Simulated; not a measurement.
## NaFeAs: Hubbard U from linear response

Linear response gives U from how a shell's filling answers a small shift of its potential. The runs below do this for NaFeAs.

Method: functionals named at each step; plane waves, collinear spin, no spin–orbit coupling.

### Step 1. The starting structure

It takes space group P4/nmm (No. 129, tetragonal). The conventional cell has a = 3.877 Å, b = 3.877 Å, c = 7.322 Å, α = 90.00°, β = 90.00°, γ = 90.00°. Na has 5 As at 2.94 to 3.14 Å and 4 Fe at 3.26 Å nearest. Fe has 4 As at 2.49 Å and 4 Fe at 2.74 Å and 4 Na at 3.26 Å nearest. As has 4 Fe at 2.49 Å and 5 Na at 2.94 to 3.14 Å nearest. Farther neighbours are not listed.

The cell comes from a database of computed structures, and need not be the one that the compound takes in experiment.

### Step 2. The magnetic state

The response depends on the magnetic state, so a state is chosen first.

2 starts were run under PBE; the lowest per atom is taken, and its run is shown. Energies are taken at zero occupation width.

input.yaml reads:

```yaml
crystal:
  lattice:
    - [3.87676772, 0.0, 0.0]
    - [0.0, 3.87676772, 0.0]
    - [0.0, 0.0, 7.32216623]
  atoms:
    - { symbol: Na, position: [0.0, 0.5, 0.3571843] }
    - { symbol: Na, position: [0.5, 0.0, 0.6428157] }
    - { symbol: Fe, position: [0.0, 0.0, 0.0], spin: 2.8 }
    - { symbol: Fe, position: [0.5, 0.5, 0.0], spin: -2.8 }
    - { symbol: As, position: [0.5, 0.0, 0.21371917] }
    - { symbol: As, position: [0.0, 0.5, 0.78628083] }
magnetization:
  spin_polarized: true
kpoints:
  mp_grid: { grid: [8, 8, 4] }
hamiltonian:
  xc: pbe
scf:
  occupations: { method: fermi_dirac, width: 0.09 }
output:
  eigenvalues: true
  write_density: true
  write_potential: true
  elf: true
  volumetric_format: npy
```

The run is started by

```console
> dft run input.yaml --threads 4 --pin off --max-ram 14336MiB --backend cpu --events-out ev --progress --plain --runs-dir out
```

Numbers of over 12 decimals in the logs are rounded to 6 here.

The log of the run:

```text
Engine: dft, aarch64-unknown-linux-gnu
Pseudopotentials: kind: paw
Pseudopotential: Na, paw, valence charge 9, recommended cutoff 420 eV (normal), Na.paw
Pseudopotential: Fe, paw, valence charge 16, recommended cutoff 420 eV (normal), Fe.paw
Pseudopotential: As, paw, valence charge 15, recommended cutoff 420 eV (normal), As.paw
Functional definition: PBE
  parameter kappa = 0.804
  parameter beta = 0.066725
  exchange = pbe_x(kappa = kappa, mu = beta*pi^2/3)
  correlation = pbe_c(beta = beta)
Crystal: 6 atoms, lattice volume = 110.047 Å³
Basis set: ecut = 420 eV, 2153 PW (Γ)
Bands: 52, of which v1, the nominal top of the filled ones, is band 40 counted from 1 (39 counted from 0)
Symmetry: 8 space group operations
Space group: P-4m2 (ITA 115), of the structure as read, at distance tolerance 4.8e-5 Å
Magnetic group: BNS 129.418 (UNI 1078), of the structure as read, at distance tolerance 4.8e-5 Å
k-points: 45 of 256 (time reversal used)
Non-local potential: Na, projectors of the file, l = 0: 3, l = 1: 2, l = 2: 1
Non-local potential: Fe, projectors of the file, l = 0: 3, l = 1: 2, l = 2: 3, l = 3: 1
Non-local potential: As, projectors of the file, l = 0: 2, l = 1: 2, l = 2: 3, l = 3: 1
PAW form: soft (Blöchl's): semilocal exchange-correlation on the pseudo side does not see the compensation charge
PAW one-centre angular grid: Na, 110 points (default); XC on 64 Gauss nodes
PAW one-centre angular grid: Fe, 590 points (default); XC on 64 Gauss nodes
PAW one-centre angular grid: As, 590 points (default); XC on 64 Gauss nodes
[...]
SCF 1 converged in 17 iterations: F = -21647.670079 eV  dr2 = 4.79e-10
[...]
SCF converged after 17 iterations
Magnetization: 0.0000 μB (40.0000 up, 40.0000 down)
Absolute magnetization: 4.9865 μB (∫|ρ↑−ρ↓|, with the PAW one-centre terms)
Spin contamination: 1.9721 ħ² per cell (⟨S²⟩ above its minimum at these occupations)
Per-site moments (μB) at R_I (Å): [(-1.874356866308208e-7, 1.210964), (-1.8743568617118892e-7, 1.210964), (2.237388, 1.027630), (-2.237383, 1.027630), (1.5128703517690137e-8, 1.027630), (1.512870387633728e-8, 1.027630)]
Free energy (F): -21647.670079 eV
Harris-Foulkes:  -21647.670079 eV  (|F-HF|=9.46e-11)
Internal energy: -21647.555822 eV  (E = F + TS)
E sigma→0 (E₀):  -21647.612951 eV
Entropy (-TS):   -0.114257 eV (-19.043 meV/atom)
Fermi energy:    9.718173 eV
--- Per-component energies (eV) ---
  E_band       = -1525.016421
  E_kinetic    = 1146.787151
  E_local      = -13435.406704  (includes V_loc(G=0)·N_el)
  E_nonlocal   = -666.173437
  E_hartree    = 6105.265002
  E_xc         = -470.960207
  E_vxc        = -560.770591  (∫ρ·V_xc dr)
  E_paw        = -6933.498711  (= ΣΔE_a)
  E_vpaw       = -219.984267  (= ΣTr[D̂ρ^β])
  E_aug_tail   = 0.001802  (compensation charges beyond the density's cutoff)
  E_ewald      = -7393.570718
  E_smearing   = -0.114257  (= −TS)
  E_closure    = 0.000000  (closes the sum)
  Σ components = -21647.670079   (vs F -21647.670079, Δ=0.00e0)
--- Band table (eV; the first three rows and the last of 90) ---
  k-point 0 ↑: bands = [... 36 lower, 9.0483, 9.2028, 9.5416, 9.5416, 10.2025, 10.2412, 10.9899, 11.9223, ... 8 higher]
  k-point 1 ↑: bands = [... 36 lower, 8.5185, 9.4144, 9.5454, 9.5454, 9.9186, 10.2025, 11.8136, 11.8136, ... 8 higher]
  k-point 2 ↑: bands = [... 36 lower, 8.0031, 9.4953, 9.5495, 9.5495, 9.8000, 10.2025, 11.7136, 11.7136, ... 8 higher]
  k-point 44 ↓: bands = [... 36 lower, 7.4158, 7.5855, 7.6168, 9.5506, 9.5506, 9.9313, 10.5209, 10.5313, ... 8 higher]
```

The job ended after 21 s (4 threads of Arm Neoverse V2, shared host; peak memory 0.67 GiB).

In the SCF lines HF is the Harris–Foulkes energy and dr2 the Hartree energy of the density residual, in eV; the loop may stop once dr2 is under the threshold and the program's other checks hold. Hψ counts applications of the Hamiltonian.

| start | atoms | final state | energy (meV an atom) |
| --- | --- | --- | --- |
| parallel ++ | 6 | ferromagnetic | 12.6 |
| compensated +− | 6 | antiferromagnetic | 0.0 |

Spin moment in the sphere by atom:

| atom | spin moment in the sphere (μB) |
| --- | --- |
| Na1 | 0.00 |
| Na2 | 0.00 |
| Fe3 | 2.24 |
| Fe4 | -2.24 |
| As5 | 0.00 |
| As6 | 0.00 |

Spin density of the compensated +− start:

Spin density in the ac plane at fractional y = 0.000, with atoms of Na and Fe and As within 0.2 Å of it.

Ten even steps from '0' (0.0 e/Å³) to '9' (4.8 e/Å³), each cell a mean:
```
63100000000024
11000000000001
00000000000000
00000000000000
00000000000000
00000000000000
00000000000000
00000000000000
00000000000000
00000000000000
00000000000000
00000000000000
00000000000000
00000000000000
00000000000000
00000000000000
00000000000000
00000000000000
00000000000000
00000000000000
00000000000000
00000000000000
43100000000013
95100000000027
```
Columns run along a (3.9 Å), rows up along c (7.3 Å). Atoms in or near the plane, at fractional coordinates: Na at (0.50, 0.64), Fe at (0.00, 0.00), As at (0.50, 0.21).

### Step 3. PBE

A run without U, to see what the plain functional makes of this start.

input.yaml reads:

```yaml
crystal:
  lattice:
    - [3.87676772, 0.0, 0.0]
    - [0.0, 3.87676772, 0.0]
    - [0.0, 0.0, 7.32216623]
  atoms:
    - { symbol: Na, position: [0.0, 0.5, 0.3571843] }
    - { symbol: Na, position: [0.5, 0.0, 0.6428157] }
    - { symbol: Fe, position: [0.0, 0.0, 0.0], spin: 2.5 }
    - { symbol: Fe, position: [0.5, 0.5, 0.0], spin: -2.5 }
    - { symbol: As, position: [0.5, 0.0, 0.21371917] }
    - { symbol: As, position: [0.0, 0.5, 0.78628083] }
magnetization:
  spin_polarized: true
kpoints:
  mp_grid: { grid: [8, 8, 5] }
hamiltonian:
  xc: pbe
scf:
  occupations: { method: fermi_dirac, width: 0.1 }
output:
  eigenvalues: true
```

The log of the run:

```text
[...]
Crystal: 6 atoms, lattice volume = 110.047 Å³
Basis set: ecut = 420 eV, 2153 PW (Γ)
Bands: 51, of which v1, the nominal top of the filled ones, is band 40 counted from 1 (39 counted from 0)
Symmetry: 8 space group operations
[...]
k-points: 45 of 320 (time reversal used)
[...]
Starting moments: Σ|m| = 5 μB on 2 of 6 sites
[...]
SCF iter   1: F=—  HF=-21646.530791 eV  |F-HF|=—  |Δ(HF+E_count)|=         —  Δρ=2.56e-2 (↑2.56e-2 ↓2.56e-2)  dr2=2.79e0  dr2_m=7.44e-2  M=0.000 μB ∫|m|=5.072 μB  β_m=0.30  ethr=3.10e-3  ⟨swp⟩=5.7  Hψ=15039  notcnv=0  defer=44
[...]
SCF iter  16: F=-21647.683560 eV  HF=-21647.683560 eV  |F-HF|=4.48e-8  |Δ(HF+E_count)|=   7.88e-9  Δρ=3.97e-6 (↑3.20e-6 ↓3.97e-6)  dr2=4.87e-8  dr2_m=3.39e-9  M=-0.000 μB ∫|m|=4.983 μB  ethr=8.39e-11  ⟨swp⟩=7.1  Hψ=13351  notcnv=0
SCF 1 converged in 16 iterations: F = -21647.683560 eV  dr2 = 4.87e-8
[...]
SCF converged after 16 iterations
Magnetization: -0.0001 μB (40.0000 up, 40.0000 down)
Absolute magnetization: 4.9879 μB (∫|ρ↑−ρ↓|, with the PAW one-centre terms)
[...]
Per-site moments (μB) at R_I (Å): [(-6.47017794995316e-8, 1.210964), (-6.470177962028324e-8, 1.210964), (2.238922, 1.027630), (-2.238974, 1.027630), (1.8146960600675876e-6, 1.027630), (1.8146960596923374e-6, 1.027630)]
Free energy (F): -21647.683560 eV
[...]
Internal energy: -21647.541021 eV  (E = F + TS)
E sigma→0 (E₀):  -21647.612291 eV
Entropy (-TS):   -0.142539 eV (-23.757 meV/atom)
Fermi energy:    9.721363 eV
[...]
--- Band table (eV; the first three rows and the last of 90) ---
  k-point 0 ↑: bands = [... 36 lower, 9.0502, 9.2037, 9.5385, 9.5385, 10.2057, 10.2393, 10.9897, 11.9191, ... 7 higher]
  k-point 1 ↑: bands = [... 36 lower, 8.6514, 9.3807, 9.5411, 9.5411, 9.9755, 10.2057, 11.6466, 11.8430, ... 7 higher]
  k-point 2 ↑: bands = [... 36 lower, 8.1600, 9.4833, 9.5456, 9.5456, 9.8165, 10.2057, 11.7290, 11.7290, ... 7 higher]
  k-point 44 ↓: bands = [... 36 lower, 7.4270, 7.5987, 7.6092, 9.5416, 9.5416, 9.9329, 10.4922, 10.5271, ... 7 higher]
```

The job ended after 17 s (4 threads; peak memory 0.65 GiB; 67 s of CPU time).

This step gave:

* magnetization: 0 μB
* final state: antiferromagnetic
* largest moment: 2.239 μB

### Step 4. PBE, one cell

The cheapest recipe shifts the site in the one cell.

Changes to input.yaml since step 3:

```diff
@@ -15,5 +15,8 @@
 kpoints:
-  mp_grid: { grid: [8, 8, 5] }
+  mp_grid: { grid: [7, 7, 4] }
 hamiltonian:
   xc: pbe
+  hubbard:
+    sites: [{ species: Fe, l: d, u_eff: linear-response }]
+    projectors: ortho-atomic
 scf:
```

The log of the run:

```text
[...]
davidson cushion auto → off  (block headroom 11 ≥ Hubbard manifold empty extent 4; pin scf.eigensolver.cushion to override)
LR-U cycle 1: input U_eff = [0.000, 0.000] eV
Crystal: 6 atoms, lattice volume = 110.047 Å³
Basis set: ecut = 420 eV, 2153 PW (Γ)
Bands: 51, of which v1, the nominal top of the filled ones, is band 40 counted from 1 (39 counted from 0)
Symmetry: 8 space group operations
[...]
k-points: 30 of 196 (time reversal used)
[...]
Starting moments: Σ|m| = 5 μB on 2 of 6 sites
[...]
iter 1 solved again at ethr=4.98e-2 eV; its pass at ethr=1.00e-1 eV (dr2=3.99e1 eV) is discarded
[...]
SCF iter  13: F=—  HF=-21647.681816 eV  |F-HF|=—  |Δ(HF+E_count)|=   7.65e-4  Δρ=2.68e-4 (↑2.68e-4 ↓1.47e-4)  dr2=4.10e-5  dr2_m=3.71e-5  M=0.005 μB ∫|m|=4.942 μB  β_m=0.30  ethr=4.07e-7  ⟨swp⟩=3.3  Hψ=6994  notcnv=0  defer=1
[...]
spin-set hold released at iteration 13 (site moments contracting): the magnetisation degrees of freedom join the quasi-Newton model from the next iteration; the mixer history was flushed
SCF iter  14: F=—  HF=-21647.682332 eV  |F-HF|=—  |Δ(HF+E_count)|=   5.15e-4  Δρ=4.39e-4 (↑1.92e-4 ↓4.39e-4)  dr2=1.32e-4  dr2_m=8.78e-5  M=0.007 μB ∫|m|=4.948 μB  β_m=0.65  ethr=5.12e-8  ⟨swp⟩=4.0  Hψ=7265  notcnv=0
[...]
SCF iter  31: F=-21647.683033 eV  HF=-21647.683033 eV  |F-HF|=3.64e-12  |Δ(HF+E_count)|=  3.64e-12  Δρ=5.74e-8 (↑2.57e-8 ↓5.74e-8)  dr2=8.32e-12  dr2_m=3.33e-13  M=0.000 μB ∫|m|=4.981 μB  ethr=1.66e-12 (applied; sched 1.00e-12)  ⟨swp⟩=2.0  Hψ=5608  notcnv=0
SCF 1 converged in 31 iterations: F = -21647.683033 eV  dr2 = 8.32e-12
[...]
Starting moments: Σ|m| = 5 μB on 2 of 6 sites; this step starts from the density that it was given
[...]
eigensolver tolerance schedule calibrated: the retry pair's looser diagonalisation under-reported the residual by θ = 0.17 (0.13/decade); ethr = c·dr2/N_el runs at the constant in force after the calibration composes with the one it found (an armed cap, an earlier calibration), c = 6.1e-2
[...]
SCF 2 converged in 15 iterations: F = -21647.596632 eV  dr2 = 6.25e-12
[...]
SCF 3 converged in 17 iterations: F = -21647.769468 eV  dr2 = 9.95e-13
LR-U cycle 1: largest |computed − input| of the U and V asked for = 3.9222 eV
LR-U result after 1 cycle(s), on one cell, whose images are shifted too, at d_alpha = 0.0125 eV:
  orbit [2]: n₀ = 6.9134, χ₀ = -1.3359 eV⁻¹, χ = -0.2118 eV⁻¹, U = 3.922 eV, projected Ū = 3.922 eV over the magnetic orbit of site 2 (written back: yes)
[...]
Signs of the perturbation — the screened responses to the two lie 0.00 % off their mean on orbit [2]
[...]
SCF 4 converged in 23 iterations: F = -21643.232996 eV  dr2 = 5.85e-8
[...]
Symmetry: 4 space group operations
k-points: 48 of 196 (time reversal used)
[...]
spin=Collinear: Resta preconditioning applied to the charge; magnetization (m = ρ↑ − ρ↓) channel mixes plain (no charge-response kernel on spin).
[...]
an SCF along what the orbitals of the run's state read of its open shells (or to have them read: on a GPU, or by another smearing), with 4 of the crystal's symmetry operations given up (48 k-points in place of 30), reached no lower state that the run goes on to. This is no proof of a minimum
Symmetry: 2 space group operations
k-points: 60 of 196 (time reversal used)
[...]
SCF converged after 23 iterations
Magnetization: -0.0000 μB (40.0000 up, 40.0000 down)
Absolute magnetization: 6.8592 μB (∫|ρ↑−ρ↓|, with the PAW one-centre terms)
[...]
Per-site moments (μB) at R_I (Å): [(-1.4892193716044088e-7, 1.210964), (-1.4892193734090114e-7, 1.210964), (3.059712, 1.027630), (-3.059718, 1.027630), (2.5270950560963883e-6, 1.027630), (2.5270950561490217e-6, 1.027630)]
Free energy (F): -21643.232996 eV
[...]
Internal energy: -21643.226240 eV  (E = F + TS)
E sigma→0 (E₀):  -21643.229618 eV
Entropy (-TS):   -0.006757 eV (-1.126 meV/atom)
Fermi energy:    9.781507 eV
[...]
--- Band table (eV; the first three rows and the last of 60) ---
  k-point 0 ↑: bands = [... 36 lower, 7.9607, 8.5794, 9.4940, 9.4940, 10.3625, 10.7223, 10.9888, 12.7988, ... 7 higher]
  k-point 1 ↑: bands = [... 36 lower, 7.9778, 8.2040, 9.4710, 9.4710, 10.3625, 10.3836, 11.9764, 12.7078, ... 7 higher]
  k-point 2 ↑: bands = [... 36 lower, 7.9954, 7.9954, 9.4473, 9.4473, 10.3363, 10.3625, 12.6289, 12.6289, ... 7 higher]
  k-point 29 ↓: bands = [... 36 lower, 6.8309, 7.0773, 7.5910, 8.6700, 10.4581, 10.5302, 10.9426, 10.9769, ... 7 higher]
Occupation matrices written to <dir>
```

It took 2.4 min on 4 threads; peak memory 2 GiB; 9.4 min of CPU time.

Site by site:

| site | electrons | χ₀ (1/eV) | χ (1/eV) | U (eV) |
| --- | --- | --- | --- | --- |
| Fe3 | 6.913 | -1.336 | -0.2118 | 3.92 |
| Fe4 | 6.913 | -1.336 | -0.2118 | 3.92 |

For Fe3 the on-site elements alone give 1/χ₀ − 1/χ = 3.97 eV, the inverses of the full matrices 3.68 eV, and the program reports 3.92 eV, after an interpolation towards a dense mesh that it makes on unshifted meshes and on single cells of several shells. The state, moments and gap printed next belong to the closing SCF at this U.

This step gave:

```
magnetization  : 0 μB
final state    : antiferromagnetic
largest moment : 3.06 μB
```

U on Fe is 3.92 eV. All images of the site are shifted together here, so the value is not converged.

### Step 5. PBE, q-mesh 2×2×1

A mesh of wavevectors stands for a supercell in which the shifted site is farther from its images.

Changes to input.yaml since step 4:

```diff
@@ -15,3 +15,3 @@
 kpoints:
-  mp_grid: { grid: [7, 7, 4] }
+  mp_grid: { grid: [8, 8, 4] }
 hamiltonian:
@@ -21,2 +21,3 @@
     projectors: ortho-atomic
+    lr: { qmesh: [2, 2, 1] }
 scf:
```

The log of the run:

```text
[...]
LR-U cycle 1: input U_eff = [0.000, 0.000] eV
Crystal: 6 atoms, lattice volume = 110.047 Å³
Basis set: ecut = 420 eV, 2153 PW (Γ)
Bands: 51, of which v1, the nominal top of the filled ones, is band 40 counted from 1 (39 counted from 0)
Symmetry: 8 space group operations
[...]
k-points: 45 of 256 (time reversal used)
[...]
Starting moments: Σ|m| = 5 μB on 2 of 6 sites
[...]
SCF iter  15: F=—  HF=-21647.683000 eV  |F-HF|=—  |Δ(HF+E_count)|=   1.09e-4  Δρ=2.21e-4 (↑1.50e-4 ↓2.21e-4)  dr2=2.86e-5  dr2_m=3.07e-5  M=-0.005 μB ∫|m|=4.955 μB  β_m=0.30  ethr=7.80e-8  ⟨swp⟩=3.1  Hψ=9642  notcnv=0
[...]
spin-set hold released at iteration 15 (site moments' squared step at or under half its running peak, from the soft ceiling on): the magnetisation degrees of freedom join the quasi-Newton model from the next iteration; the mixer history was flushed
SCF iter  16: F=—  HF=-21647.683232 eV  |F-HF|=—  |Δ(HF+E_count)|=   2.33e-4  Δρ=3.43e-4 (↑3.43e-4 ↓1.26e-4)  dr2=7.04e-5  dr2_m=5.13e-5  M=-0.007 μB ∫|m|=4.959 μB  β_m=0.65  ethr=3.57e-8  ⟨swp⟩=3.5  Hψ=9528  notcnv=0
[...]
SCF iter  32: F=-21647.683550 eV  HF=-21647.683550 eV  |F-HF|=3.64e-12  |Δ(HF+E_count)|=  3.64e-12  Δρ=2.91e-8 (↑2.91e-8 ↓2.02e-8)  dr2=2.27e-12  dr2_m=1.37e-13  M=0.000 μB ∫|m|=4.983 μB  ethr=1.66e-12 (applied; sched 1.00e-12)  ⟨swp⟩=2.0  Hψ=8428  notcnv=0
SCF 1 converged in 32 iterations: F = -21647.683550 eV  dr2 = 2.27e-12
[...]
q = [0.0000, 0.0000, 0.0000], weight 0.2500: sites [2] shifted on 45 pairs of k-points with 51 bands, 9 passes, the loops' stops and last bands leave some 8.5e-5 eV⁻¹ in χ
[...]
SCF 2 converged in 22 iterations: F = -21643.206034 eV  dr2 = 1.82e-8
[...]
Symmetry: 4 space group operations
k-points: 63 of 256 (time reversal used)
[...]
Symmetry: 2 space group operations
k-points: 90 of 256 (time reversal used)
[...]
SCF converged after 22 iterations
Magnetization: 0.0000 μB (40.0000 up, 40.0000 down)
Absolute magnetization: 6.8703 μB (∫|ρ↑−ρ↓|, with the PAW one-centre terms)
[...]
Per-site moments (μB) at R_I (Å): [(-1.0490542360091753e-6, 1.210964), (-1.0490542359298994e-6, 1.210964), (3.065332, 1.027630), (-3.065322, 1.027630), (-2.545209732612004e-6, 1.027630), (-2.5452097326933765e-6, 1.027630)]
Free energy (F): -21643.206034 eV
[...]
Internal energy: -21643.199801 eV  (E = F + TS)
E sigma→0 (E₀):  -21643.202918 eV
Entropy (-TS):   -0.006233 eV (-1.039 meV/atom)
Fermi energy:    9.777932 eV
[...]
--- Band table (eV; the first three rows and the last of 90) ---
  k-point 0 ↑: bands = [... 36 lower, 7.9618, 8.5772, 9.4943, 9.4943, 10.3731, 10.7244, 10.9888, 12.8058, ... 7 higher]
  k-point 1 ↑: bands = [... 36 lower, 7.9789, 8.1974, 9.4711, 9.4711, 10.3731, 10.3857, 11.9769, 12.7149, ... 7 higher]
  k-point 2 ↑: bands = [... 36 lower, 7.9966, 7.9966, 9.4473, 9.4473, 10.3388, 10.3732, 12.6361, 12.6361, ... 7 higher]
  k-point 44 ↓: bands = [... 36 lower, 6.8872, 7.1231, 7.1231, 8.5447, 10.5014, 10.5014, 10.7998, 10.9280, ... 7 higher]
Occupation matrices written to <dir>
```

Wall time 5 min (4 threads); peak memory 2.8 GiB.

Bare and screened response, and U:

| site | electrons | χ₀ (1/eV) | χ (1/eV) | U (eV) |
| --- | --- | --- | --- | --- |
| Fe3 | 6.913 | -1.856 | -0.2214 | 3.96 |
| Fe4 | 6.913 | -1.856 | -0.2214 | 3.96 |

For Fe3 the on-site elements alone give 1/χ₀ − 1/χ = 3.98 eV, the inverses of the full matrices 3.89 eV, and the program reports 3.96 eV, after an interpolation towards a dense mesh that it makes on unshifted meshes and on single cells of several shells. The state, moments and gap printed next belong to the closing SCF at this U.

This step gave:

```yaml
magnetization: 0 μB
final_state: antiferromagnetic
largest_moment: 3.065 μB
```

U on Fe is 3.96 eV here against 3.92 eV (+0.9 %) in the run that differs in the way the response is sampled and in its k-mesh (PBE, one cell), at 2.1 times its CPU time.

### Step 6. PBE, q-mesh 2×2×2

This input is changed on purpose, to see how the response run answers a poor choice.

Changes to input.yaml since step 5:

```diff
@@ -15,3 +15,3 @@
 kpoints:
-  mp_grid: { grid: [8, 8, 4] }
+  mp_grid: { grid: [10, 10, 6] }
 hamiltonian:
@@ -21,5 +21,7 @@
     projectors: ortho-atomic
-    lr: { qmesh: [2, 2, 1] }
+    lr: { qmesh: [2, 2, 2] }
+    lr_supercell: 2
 scf:
   occupations: { method: fermi_dirac, width: 0.1 }
+  max_iter: 100
 output:
```

The log of the run:

```text
Error: hamiltonian.hubbard.lr.qmesh with hamiltonian.hubbard.lr_supercell — the two are ways to one end, a shift with its images far off; keep one of them
```

Elapsed: 0.02 s, on 4 threads; peak memory 0.031 GiB.

The program refused the input before any cycle.

The program's message: “Error: hamiltonian.hubbard.lr.qmesh with hamiltonian.hubbard.lr_supercell — the two are ways to one end, a shift with its images far off; keep one of them”

The fault put into the input: a supercell beside a q mesh.

[end of part 1 of 2]

[Logs and program files are shortened in this print: banners, set-up blocks, solver, clock and traceback lines can be left out without a mark of their own.]

[Logs are printed without paths, hosts, clocks, repeated set-up lines and the standing remarks that a program may print on its own settings, such as how far it seeks lower states.]

[Hosts, paths, dates, database ids (printed as entryN), source tags and the programs' standing remarks are cut or masked in the printed files.]

[Where a cell is said to come from a database of computed structures, the database is the Materials Project.]
